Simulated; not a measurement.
# The vacancy V_N in GaN (P6_3mc) at charge +3, part 2 of 2

How does the lattice of GaN (P6_3mc) respond to V_N at charge +3, and which states lie at the filling edge? The model is a cell of 72 host atoms with 1 N taken out.

Plane-wave PAW DFT, r2SCAN and HSE06; relaxation and single points of a defect supercell at fixed charge in a uniform background.

So far. Step 3 (Single point on the relaxed structure): Under r2SCAN at the first k-point of a 2×2×2 shifted mesh, the highest filled state is spread over 35 of 71 atoms, and the lowest empty one, 1.83 eV above it, is spread over 12 of 71 atoms.

**4. Geometry, HSE06**

Level of this step: plane-wave PAW DFT, HSE06; relaxation of all atoms of a supercell at fixed charge in a uniform background.

A change of functional changes the forces, most of all where a carrier localises, so the structure is relaxed again under HSE06.

The sampling is now one point at (¼, ¼, ¼).

qp3.hrelax/input.yaml reads:

```yaml
crystal:
  checkpoint: "../qp3.relax.run"
  host: checkpoint
total_charge: 3
basis:
  ecutwfc: 420
  xc_grid: 2
hamiltonian:
  xc: hse06
kpoints:
  mp_grid: { grid: [1, 1, 1], shift: [0.25, 0.25, 0.25] }
scf:
  occupations: { method: fixed }
  max_iter: 60
output:
  forces: true
  charged_corrections:
    epsilon: [5.84, 5.84, 6.02]
    static_epsilon: [10.1, 10.1, 11.18]
    defect_position: [0.555556, 0.444444, 0.437946]
relax:
  f_tol: 0.03
  max_steps: 40
  escape_saddle: false
checkpoint:
  write: "../qp3.hrelax.run"
  compress: false
  write_wavefunctions: true
  write_every: 100000
```

Run with:

```
> dft run input.yaml --threads 32 --pin off --max-ram 84787MiB --backend cuda --events-out ev --progress --plain --runs-dir out --max-vram 78GiB
```

Numbers of over 12 decimals in the logs are rounded to 6 here.

Output:

```text
[...]
Warning: kpoints.mp_grid.shift: disabling space-group detection — at a shift other than 0 and half a step a hybrid functional's run that is held to the crystal's symmetry can end above its lowest state, and by default nothing tells of it, so the full k-mesh [...]
[...]
exact exchange: scf.exx.singularity resolves to wigner_seitz, which cuts the screened interaction at the faces of the exchange supercell's Wigner-Seitz cell, so that each pair interacts once, at the shortest of its separations (the periodic images that this [...]
[...]
davidson cushion auto → on  (no smearing: the cushion is to keep the highest requested band from converging to the state above it; pin scf.eigensolver.cushion to override)
[...]
Crystal: 71 atoms, lattice volume = 818.710 Å³
Basis set: ecut = 420 eV, 15995 PW (Γ), exchange–correlation on 128×128×144 points (8 copies of the dense FFT grid, shifted against one another)
[...]
Free energy (F): -149708.309264 eV
[...]
Internal energy: -149708.309264 eV  (E = F + TS)
E sigma→0 (E₀):  -149708.309264 eV
Fermi energy:    8.484571 eV
[...]
--- Forces (eV/Å), atoms counted from 1 ---
  atom   1  Ga     0.00162057     0.00277016    -0.00633144
  atom   2  Ga    -0.00070409    -0.00139589    -0.00337322
  atom   3  N      0.00721268    -0.00361356     0.01043123
  [... 3 atoms left out ...]
  [... 65 more lines of this table ...]
  max |Σ_I F_I| component: 3.09e-3 eV/Å
[...]
--- Band table (eV) ---
[...]
guard bands above this table: 36 of the run's 391 bands. The solve was not asked for them (output.publish_guard_bands: true or output.eigenvalues: true publishes all)
--- Relaxed structure (3 steps of the walk, 3 accepted, 0 SCFs on fresh bases) ---
  F+E_penalty+E_count = -149708.30926384 eV   max|allowed force component| = 1.496e-2 eV/Å
  atoms:
    - { symbol: Ga, position: [0.220618, 0.110499, 0.246367] }
    - { symbol: Ga, position: [0.108625, 0.221243, 0.501530] }
    - { symbol: N, position: [0.222006, 0.113210, 0.436144] }
    [... 3 atoms left out ...]
  [... 65 more lines of this table ...]
```

The job ended after 14 s (1 × NVIDIA GB200 with 32 threads of Arm Neoverse V2, shared host; peak memory 2.6 GiB).

The steps of the relaxation:

```
step  energy less that of the first step (eV)  largest force component (eV/Å)
   1                                   0.0000                          0.1443
   2                                  -0.0047                          0.0415
   3                                  -0.0055                          0.0150
```

The atoms that moved most (Å):

```
atom      dx      dy      dz  length
Ga33   0.000   0.001  -0.020   0.020
Ga26   0.000  -0.013   0.007   0.015
Ga34  -0.011   0.006   0.007   0.014
Ga57   0.010   0.006   0.006   0.013
```

The largest force component ends at 0.0150 eV/Å, within the tolerance of 0.03 eV/Å. The energy fell by 0.01 eV.

The atoms nearest to the centre after the run:

```
atom  distance (Å)
Ga26         2.330
Ga57         2.332
Ga34         2.334
Ga33         2.430
 N27         3.172
 N58         3.173
  N3         3.174
 N66         3.177
 N11         3.177
 N42         3.178
 N39         3.189
 N32         3.191
 N63         3.192
 N35         3.194
 N28         3.198
 N59         3.199
```

**5. Levels and charges at this geometry**

This run also reports how far each state near the gap is spread.

qp3.hyb/input.yaml reads:

```yaml
crystal:
  checkpoint: "../qp3.hrelax.run"
  host: checkpoint
total_charge: 3
basis:
  ecutwfc: 420
  xc_grid: 2
hamiltonian:
  xc: hse06
kpoints:
  mp_grid: { grid: [1, 1, 1], shift: [0.25, 0.25, 0.25] }
scf:
  occupations: { method: fixed }
  max_iter: 60
output:
  forces: true
  charged_corrections:
    epsilon: [5.84, 5.84, 6.02]
    static_epsilon: [10.1, 10.1, 11.18]
    defect_position: [0.555556, 0.444444, 0.437946]
  eigenvalues: true
  eigenstates: { localisation: true }
checkpoint:
  read: "../qp3.hrelax.run"
  write: "../qp3.hyb.run"
  compress: false
  write_wavefunctions: false
  write_every: 100000
```

Output:

```text
[...]
GPU FFT provider: cuFFT
GPU libraries: cuBLAS 13.8.1, cuFFT 12.4.0, cuSOLVER 12.3.2
[...]
Crystal: 71 atoms, lattice volume = 818.710 Å³
Basis set: ecut = 420 eV, 15995 PW (Γ), exchange–correlation on 128×128×144 points (8 copies of the dense FFT grid, shifted against one another)
Bands: 391, of which v1, the nominal top of the filled ones, is band 320 counted from 1 (319 counted from 0)
Symmetry: 1 space group operations
k-points: 1
[...]
GPU buffer pool allocated for 294912 grid points (all kernels)
GPU transforms: local potential and band sums: pruned to the plane-wave sphere, on 64×64×72
[...]
Exchange kernel: α = 0.2500, screened, ω = 0.2079 Å⁻¹, Wigner–Seitz truncation, v(0) = 874.3708 eV·Å³, q-mesh 1×1×1, nearest image of the exchange supercell L = 9.55 Å, pair-density grid 45×45×50, without the augmentation charges, whose exchange is taken in [...]
Frozen-core exchange: fock
[...]
SCF iter   2: F=-149708.309264 eV  HF=-149708.309264 eV  |Δ(HF+E_count)|=   2.00e-8  Δρ=1.54e-6  dr2=2.72e-8  Hψ=1034
SCF 1 converged in 2 iterations: F = -149708.309264 eV  dr2 = 2.72e-8
  Residual-converged pass: ⟨swp⟩=2.0  Hψ=790  notcnv=0  max |occ|·‖R‖ = 2.9e-6 eV (tolerance 6.7e-6 eV)  dr2=2.76e-8  dr2_onsite=6.01e-9  max |Δocc| = 0.0e0
[...]
hybrid outer 1: dexx = +3.545e-9 eV, tail = 6.78e-8 eV
[...]
SCF 2 converged in 4 iterations: F = -149708.309264 eV  dr2 = 7.67e-10
[...]
Free energy (F): -149708.309264 eV
[...]
Internal energy: -149708.309264 eV  (E = F + TS)
E sigma→0 (E₀):  -149708.309264 eV
Fermi energy:    8.484593 eV
[...]
--- Forces (eV/Å), atoms counted from 1 ---
  atom   1  Ga     0.00201525     0.00317435    -0.00625441
  atom   2  Ga    -0.00023907    -0.00124013    -0.00341034
  atom   3  N      0.00732233    -0.00351241     0.01053425
  [... 3 atoms left out ...]
  [... 65 more lines of this table ...]
  max |Σ_I F_I| component: 1.07e-5 eV/Å
[...]
--- Band table (eV) ---
[...]
```

The job ended after 6.2 s (1 × NVIDIA GB200 with 32 threads; peak memory 2.5 GiB; 35 s of CPU time).

Under HSE06 at one point at (¼, ¼, ¼), the highest filled state is spread over 35 of 71 atoms, and the lowest empty one, 2.70 eV above it, is spread over 11 of 71 atoms.

**6. Summary of results**

```
charge                                                                    : +3
total moment                                                              : none, the run has no spin polarisation
energy gained in the first finished relaxation of this state as set up    : 3.65 eV, from the randomly displaced start
largest displacement from the ideal sites (HSE06)                         : 0.47 Å, counted against the far atoms
atoms nearest to the centre (HSE06)                                       : Ga 2.33, Ga 2.33, Ga 2.33, Ga 2.43, N 3.17, N 3.17, N 3.17, N 3.18, N 3.18, N 3.18, N 3.19, N 3.19, N 3.19, N 3.19 Å
highest filled state at the first k-point (r2SCAN, 2×2×2 shifted mesh)    : spread over 35 of 71 atoms
lowest empty state at the first k-point (r2SCAN, 2×2×2 shifted mesh)      : 1.83 eV above it, spread over 12 of 71 atoms
highest filled state at the first k-point (HSE06, one point at (¼, ¼, ¼)) : spread over 35 of 71 atoms
lowest empty state at the first k-point (HSE06, one point at (¼, ¼, ¼))   : 2.70 eV above it, spread over 11 of 71 atoms
```

In words: At charge +3 the cell relaxes by 3.65 eV from its start (a figure that depends in part on that start) in its first finished relaxation; after the last one (HSE06) atoms stand up to 0.47 Å from the ideal sites; at the first k-point (r2SCAN, 2×2×2 shifted mesh) the highest filled state is spread over 35 of 71 atoms and the lowest empty one lies 1.83 eV above it. The energy fell by 3.651 eV from the randomly displaced start; against the sites as typed, Ga33 ends farthest off, by 0.45 Å, once the mean shift is taken out. Under HSE06, first to last step the energy falls by 0.006 eV; the largest move, 0.020 Å, is that of Ga33. Limits (HSE06 results): one k-point off the zone centre stands for the whole zone.

[Logs are printed without paths, hosts, clocks, repeated set-up lines and the standing remarks that a program may print on its own settings, such as how far it seeks lower states.]

[Hosts, paths, dates, database ids (printed as entryN), source tags and the programs' standing remarks are cut or masked in the printed files.]

[A defect's name tells the site on which it was built; relaxed atoms can leave that site.]

[For some hosts the program warned that the k-mesh of the response run may be too coarse for force constants and the static dielectric constant; such warnings are not shown here.]
